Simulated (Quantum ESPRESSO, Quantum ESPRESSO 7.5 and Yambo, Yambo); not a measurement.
# Quasiparticle gap of BaO2 (Cmmm) in Yambo

Wanted: ground state, empty states, screening and self-energy for BaO2 (Cmmm).

Program: Quantum ESPRESSO 7.5 and Yambo 5.3.0. Level of theory: LDA and many-body steps on it, plane waves. Results are calculated unless marked as measured.

This is a report of a sequence of runs, with most program output left out.

### 1. The structure

It takes space group Cmmm (No. 65, orthorhombic). Conventional cell: a = 3.875 Å, b = 7.921 Å, c = 3.664 Å, α = 90.00°, β = 90.00°, γ = 90.00°. Nearest to Ba lie 8 O at 2.77 Å. O has 1 O at 1.52 Å and 4 Ba at 2.77 Å nearest. Farther neighbours and most contacts between anions are not listed.

As a file:

```cif
data_structure
_symmetry_space_group_name_H-M 'P 1'
_symmetry_Int_Tables_number 1
_cell_length_a 4.4091
_cell_length_b 4.4091
_cell_length_c 3.6637
_cell_angle_alpha 90.000
_cell_angle_beta 90.000
_cell_angle_gamma 127.859
_cell_volume 56.23
loop_
_atom_site_label
_atom_site_type_symbol
_atom_site_fract_x
_atom_site_fract_y
_atom_site_fract_z
_atom_site_occupancy
Ba1 Ba 0.00000 0.00000 0.00000 1
O2 O 0.40385 0.59615 0.50000 1
O3 O 0.59615 0.40385 0.50000 1
```

The cell and positions are those that the Materials Project relaxed with its own functionals (PBE, PBE+U or r2SCAN), kept fixed. Spin-orbit coupling is left out unless a step names it.

### 2. Ground state

This step: Quantum ESPRESSO 7.5; DFT, LDA, plane waves, norm-conserving pseudopotentials.

The ground-state density comes first.

The input, pw.in:

```
&control
  calculation = 'scf'
  prefix = 'x'
  outdir = 'o'
  pseudo_dir = 'pseudo'
/
&system
  ibrav = 0
  nat = 3
  ntyp = 2
  ecutwfc = 72.0
  nbnd = 16
  force_symmorphic = .true.
/
&electrons
  conv_thr = 1e-10
  electron_maxstep = 80
  mixing_beta = 0.5
/
ATOMIC_SPECIES
  Ba 137.33 Ba.upf
  O 15.999 O.upf
CELL_PARAMETERS angstrom
  1.9377000000 -3.9604690000 0.0000000000
  1.9377000000 3.9604690000 0.0000000000
  0.0000000000 0.0000000000 3.6637400000
ATOMIC_POSITIONS crystal
  Ba 0.0000000000 0.0000000000 0.0000000000
  O 0.4038530000 0.5961470000 0.5000000000
  O 0.5961470000 0.4038530000 0.5000000000
K_POINTS automatic
  6 6 6 0 0 0
```

Launch:

```bash
> OMP_NUM_THREADS=1 mpirun -n 4 pw.x -nk 4 -in pw.in > pw.out
```

The job ended after 11 s (4 MPI ranks of Arm Neoverse V2, shared host; peak memory 0.3 GiB).

Numbers from this step:

```yaml
total_energy: -1665.7502 eV
gap: 2.208 eV
k_of_the_valence_top: -0.5, -0.5, -0.5
k_of_the_conduction_bottom: 0, 0, 0
least_direct_gap: 2.353 eV
```

The gap is indirect, with the least direct gap 0.15 eV higher.

### 3. Bands along the symmetry lines

Levels along a band path, at the cheap level, show where the edges lie and whether the meshes to come will hold them.

The input, pw.in:

```
&control
  calculation = 'bands'
  prefix = 'x'
  outdir = 'o'
  pseudo_dir = 'pseudo'
/
&system
  ibrav = 0
  nat = 3
  ntyp = 2
  ecutwfc = 72.0
  nbnd = 17
  force_symmorphic = .true.
/
&electrons
  conv_thr = 1e-9
  electron_maxstep = 80
  diago_full_acc = .true.
  diago_thr_init = 5e-6
/
ATOMIC_SPECIES
  Ba 137.33 Ba.upf
  O 15.999 O.upf
CELL_PARAMETERS angstrom
  1.9377000000 -3.9604690000 0.0000000000
  1.9377000000 3.9604690000 0.0000000000
  0.0000000000 0.0000000000 3.6637400000
ATOMIC_POSITIONS crystal
  Ba 0.0000000000 0.0000000000 0.0000000000
  O 0.4038530000 0.5961470000 0.5000000000
  O 0.5961470000 0.4038530000 0.5000000000
K_POINTS crystal
  92
  0.00000000 0.00000000 0.00000000 1
  -0.06250000 0.06250000 0.00000000 1
  -0.12500000 0.12500000 0.00000000 1
  -0.18750000 0.18750000 0.00000000 1
  -0.25000000 0.25000000 0.00000000 1
  -0.31250000 0.31250000 0.00000000 1
  -0.37500000 0.37500000 0.00000000 1
  -0.43750000 0.43750000 0.00000000 1
  -0.50000000 0.50000000 0.00000000 1
  -0.47623049 0.52376951 0.00000000 1
  -0.45246097 0.54753903 0.00000000 1
  -0.42869146 0.57130854 0.00000000 1
  -0.40492195 0.59507805 0.00000000 1
  -0.38115243 0.61884757 0.00000000 1
  -0.35738292 0.64261708 0.00000000 1
  -0.33361340 0.66638660 0.00000000 1
  -0.30984389 0.69015611 0.00000000 1
  0.30984389 0.30984389 0.00000000 1
  0.27111340 0.27111340 0.00000000 1
  0.23238292 0.23238292 0.00000000 1
  0.19365243 0.19365243 0.00000000 1
  0.15492195 0.15492195 0.00000000 1
  0.11619146 0.11619146 0.00000000 1
  0.07746097 0.07746097 0.00000000 1
  0.03873049 0.03873049 0.00000000 1
  0.00000000 0.00000000 0.00000000 1
  0.00000000 0.00000000 0.06250000 1
  0.00000000 0.00000000 0.12500000 1
  0.00000000 0.00000000 0.18750000 1
  0.00000000 0.00000000 0.25000000 1
  0.00000000 0.00000000 0.31250000 1
  0.00000000 0.00000000 0.37500000 1
  0.00000000 0.00000000 0.43750000 1
  0.00000000 0.00000000 0.50000000 1
  0.03873049 0.03873049 0.50000000 1
  0.07746097 0.07746097 0.50000000 1
  0.11619146 0.11619146 0.50000000 1
  0.15492195 0.15492195 0.50000000 1
  0.19365243 0.19365243 0.50000000 1
  0.23238292 0.23238292 0.50000000 1
  0.27111340 0.27111340 0.50000000 1
  0.30984389 0.30984389 0.50000000 1
  -0.30984389 0.69015611 0.50000000 1
  -0.33361340 0.66638660 0.50000000 1
  -0.35738292 0.64261708 0.50000000 1
  -0.38115243 0.61884757 0.50000000 1
  -0.40492195 0.59507805 0.50000000 1
  -0.42869146 0.57130854 0.50000000 1
  -0.45246097 0.54753903 0.50000000 1
  -0.47623049 0.52376951 0.50000000 1
  -0.50000000 0.50000000 0.50000000 1
  -0.50000000 0.50000000 0.43750000 1
  -0.50000000 0.50000000 0.37500000 1
  -0.50000000 0.50000000 0.31250000 1
  -0.50000000 0.50000000 0.25000000 1
  -0.50000000 0.50000000 0.18750000 1
  -0.50000000 0.50000000 0.12500000 1
  -0.50000000 0.50000000 0.06250000 1
  -0.50000000 0.50000000 0.00000000 1
  0.00000000 0.00000000 0.00000000 1
  0.00000000 0.06250000 0.00000000 1
  0.00000000 0.12500000 0.00000000 1
  0.00000000 0.18750000 0.00000000 1
  0.00000000 0.25000000 0.00000000 1
  0.00000000 0.31250000 0.00000000 1
  0.00000000 0.37500000 0.00000000 1
  0.00000000 0.43750000 0.00000000 1
  0.00000000 0.50000000 0.00000000 1
  0.00000000 0.50000000 0.06250000 1
  0.00000000 0.50000000 0.12500000 1
  0.00000000 0.50000000 0.18750000 1
  0.00000000 0.50000000 0.25000000 1
  0.00000000 0.50000000 0.31250000 1
  0.00000000 0.50000000 0.37500000 1
  0.00000000 0.50000000 0.43750000 1
  0.00000000 0.50000000 0.50000000 1
  0.00000000 0.43750000 0.50000000 1
  0.00000000 0.37500000 0.50000000 1
  0.00000000 0.31250000 0.50000000 1
  0.00000000 0.25000000 0.50000000 1
  0.00000000 0.18750000 0.50000000 1
  0.00000000 0.12500000 0.50000000 1
  0.00000000 0.06250000 0.50000000 1
  0.00000000 0.00000000 0.50000000 1
  -0.06250000 0.06250000 0.50000000 1
  -0.12500000 0.12500000 0.50000000 1
  -0.18750000 0.18750000 0.50000000 1
  -0.25000000 0.25000000 0.50000000 1
  -0.31250000 0.31250000 0.50000000 1
  -0.37500000 0.37500000 0.50000000 1
  -0.43750000 0.43750000 0.50000000 1
  -0.50000000 0.50000000 0.50000000 1
```

The job ended after 7.4 s (4 MPI ranks; peak memory 0.24 GiB; 29 s of CPU time).

Numbers from this step:

- gap: 2.208 eV
- k of the valence top: -0.5, 0.5, 0.5
- k of the conduction bottom: 0, 0, 0
- least direct gap: 2.353 eV

The gap is 2.208 eV, as in the run before at this level.

Electronic bands along the path, in eV, zero at the top of the highest filled band:

```csv
point,band 8,band 9,band 10,band 11,band 12,band 13,band 14,band 15
Γ,-3.19,-2.98,-0.93,-0.15,2.21,3.49,4.53,5.46
halfway,-3.17,-3.11,-0.56,-0.38,2.33,2.92,5.19,5.75
Y,-3.22,-3.13,-0.63,-0.21,2.42,2.80,5.03,7.52
halfway,-3.62,-3.48,-0.54,-0.23,2.93,3.13,5.53,6.35
C0,-4.14,-4.03,-0.33,-0.27,3.25,4.67,5.12,5.23
jump to Σ0,-4.14,-4.03,-0.33,-0.27,3.25,4.67,5.12,5.23
halfway,-3.87,-3.87,-0.63,-0.13,3.50,4.18,4.43,5.28
Γ,-3.19,-2.98,-0.93,-0.15,2.21,3.49,4.53,5.46
halfway,-3.98,-3.64,-0.76,-0.27,3.09,4.29,4.39,6.36
Z,-4.65,-4.26,-0.57,-0.36,3.12,4.06,5.76,5.82
halfway,-3.41,-3.20,-1.15,-1.07,3.90,4.20,6.16,6.50
A0,-3.04,-3.03,-1.25,-1.12,3.62,5.99,6.49,6.52
jump to E0,-3.04,-3.03,-1.25,-1.12,3.62,5.99,6.49,6.52
halfway,-3.98,-3.90,-0.83,-0.49,2.94,5.80,6.41,6.92
T,-4.50,-4.49,-0.57,0.00,2.46,5.50,5.97,7.77
halfway,-3.90,-3.87,-0.63,-0.11,2.70,4.05,6.17,6.64
Y,-3.22,-3.13,-0.63,-0.21,2.42,2.80,5.03,7.52
jump to Γ,-3.19,-2.98,-0.93,-0.15,2.21,3.49,4.53,5.46
halfway,-3.70,-3.69,-0.64,-0.17,3.08,3.51,5.04,5.93
S,-4.40,-4.17,-0.25,-0.20,2.54,4.58,5.36,7.16
halfway,-3.51,-3.48,-0.92,-0.70,3.25,4.95,6.64,6.83
R,-2.86,-2.79,-1.46,-1.12,3.90,5.03,6.30,6.69
halfway,-3.69,-3.52,-0.95,-0.92,3.99,4.18,5.85,6.31
Z,-4.65,-4.26,-0.57,-0.36,3.12,4.06,5.76,5.82
halfway,-4.54,-4.41,-0.54,-0.28,3.72,4.65,4.86,6.16
T,-4.50,-4.49,-0.57,0.00,2.46,5.50,5.97,7.77
```

### 4. Empty states on the mesh, 4×4×4 mesh, 178 bands

The sums over transitions need many empty states on a uniform mesh; this step solves for them.

The input, pw.in:

```
&control
  calculation = 'nscf'
  prefix = 'x'
  outdir = 'o'
  pseudo_dir = 'pseudo'
/
&system
  ibrav = 0
  nat = 3
  ntyp = 2
  ecutwfc = 72.0
  nbnd = 178
  force_symmorphic = .true.
/
&electrons
  conv_thr = 1e-9
  electron_maxstep = 80
  diago_full_acc = .true.
  diago_thr_init = 5e-6
/
ATOMIC_SPECIES
  Ba 137.33 Ba.upf
  O 15.999 O.upf
CELL_PARAMETERS angstrom
  1.9377000000 -3.9604690000 0.0000000000
  1.9377000000 3.9604690000 0.0000000000
  0.0000000000 0.0000000000 3.6637400000
ATOMIC_POSITIONS crystal
  Ba 0.0000000000 0.0000000000 0.0000000000
  O 0.4038530000 0.5961470000 0.5000000000
  O 0.5961470000 0.4038530000 0.5000000000
K_POINTS automatic
  4 4 4 0 0 0
```

Wall time 33 s (4 MPI ranks); peak memory 0.45 GiB.

Numbers from this step:

| Item | Value |
| --- | --- |
| gap | 2.208 eV |
| k of the valence top | -0.5, -0.5, -0.5 |
| k of the conduction bottom | 0, 0, 0 |
| least direct gap | 2.353 eV |
| k points computed | 21 |
| lowest point of the top converged band, above the valence top | 109.2004 eV |

On this mesh the gap is 2.208 eV.

### 5. Conversion and set-up

This step: Yambo 5.3.0; conversion and set-up on LDA, plane waves, norm-conserving pseudopotentials.

The states are converted to the many-body program's format and the q mesh is built.

Launch:

```bash
> (cd o/x.save; p2y > p2y.log; mv SAVE ../..); yambo > setup.log
```

### 6. Screening and self-energy, 4×4×4 mesh, 178 bands, screening to 176.9 eV

G0W0 replaces the xc potential by the self-energy, built once from these orbitals. Only a window of levels is corrected, while the sums run over the empty bands that the input names.

This step: G0W0 on LDA, plane waves, norm-conserving pseudopotentials.

The input, gw3.in:

```
HF_and_locXC
gw0
dyson
ppa
em1d
rim_cut
RandQpts= 1000000
RandGvec= 1 RL
EXXRLvcs= 72 Ry
VXCRLvcs= 288 Ry
Chimod= "HARTREE"
% BndsRnXp
 1 | 178 |
%
NGsBlkXp= 13 Ry
% LongDrXp
 1 | 1 | 1 |
%
% GbndRnge
 1 | 178 |
%
DysSolver= "n"
ExtendOut
PPAPntXp= 27.21138 eV
% QPkrange
 21 | 21 | 10 | 13 |
 1 | 1 | 10 | 13 |
%
```

Launch:

```bash
> OMP_NUM_THREADS=1 mpirun -n 4 yambo -F gw3.in -J gw3 -C gw3 > gw3.log
```

Numbers from this step:

```
G0W0 gap on the points computed              : 4.117 eV
starting gap on the mesh                     : 2.208 eV
k of the valence top                         : -0.5, -0.5, -0.5
k of the conduction bottom                   : 0, 0, 0
least direct G0W0 gap on the computed points : 4.294 eV
Z at the valence top                         : 0.7676
Z at the conduction bottom                   : 0.8558
```

The gap on the mesh goes from 2.21 eV to 4.12 eV, a correction of +1.91 eV.

Limits: finite bands, cutoff and mesh; no spin-orbit coupling; coarse k mesh. v1 is the top filled band, c1 the lowest empty one. Levels before and after the correction, in eV, zero at the valence-band top of each column:

```csv
,conduction bottom,valence top
Kohn-Sham,2.21,0.00
G0W0,4.12,0.00
```

```csv
,level,energy (eV)
Kohn-Sham,Γ v2,-0.926
Kohn-Sham,Γ v1,-0.145
Kohn-Sham,Γ c1,2.208
Kohn-Sham,Γ c2,3.495
Kohn-Sham,(-0.5 -0.5 -0.5) v2,-0.568
Kohn-Sham,(-0.5 -0.5 -0.5) v1,0.000
Kohn-Sham,(-0.5 -0.5 -0.5) c1,2.458
Kohn-Sham,(-0.5 -0.5 -0.5) c2,5.495
G0W0,Γ v2,-1.069
G0W0,Γ v1,-0.177
G0W0,Γ c1,4.117
G0W0,Γ c2,5.401
G0W0,(-0.5 -0.5 -0.5) v2,-0.710
G0W0,(-0.5 -0.5 -0.5) v1,0.000
G0W0,(-0.5 -0.5 -0.5) c1,4.646
G0W0,(-0.5 -0.5 -0.5) c2,7.957
```

### 7. Where the time went

Times are wall times on the hardware named with each run, good to a factor of about two.

```csv
step,time,memory (GiB)
ground state,11 s,0.3
bands along the symmetry lines,7.4 s,0.24
empty states on the mesh,33 s,0.45
```

### 8. What came out

```
LDA gap              : 2.21 eV, indirect
G0W0 gap on the mesh : 4.12 eV
GW settings          : 4×4×4 mesh, 178 bands, screening to 176.9 eV, Godby-Needs plasmon pole
known limits         : not at the basis limit; no spin-orbit coupling; coarse k mesh
```

**Reading.** G0W0 moves the gap on the mesh from 2.21 eV to 4.12 eV (+1.91 eV), with Z of 0.77 and 0.86 at the edges. Only 2 of the mesh's irreducible points were corrected, so a valley elsewhere could overtake. The dearest step here is «screening and self-energy». Bands and cutoff are finite, so the gap is not at the basis limit. The miss can reach some tenths of an eV and take either sign; the mesh is an error of its own. In the G0W0 run levels were corrected at 2 k points alone, so a gap called «on the mesh» is the least over those, and an edge elsewhere would be missed. The 4×4×4 mesh is coarse for this cell, which bears on the long-range parts of exchange and screening. The many-body steps are scalar-relativistic: spin-orbit coupling is not in them.

[Paths, hosts, dates, memory and timing lines, banners, echoed tables and standing remarks are left out of the program output.]

[Logs are printed without paths, hosts, clocks, repeated set-up lines and the standing remarks that a program may print on its own settings, such as how far it seeks lower states.]

[Runs of the session that timed out or met a known fault of the program may be left out.]

[Hosts, paths, dates, database ids (printed as entryN), source tags and the programs' standing remarks are cut or masked in the printed files.]
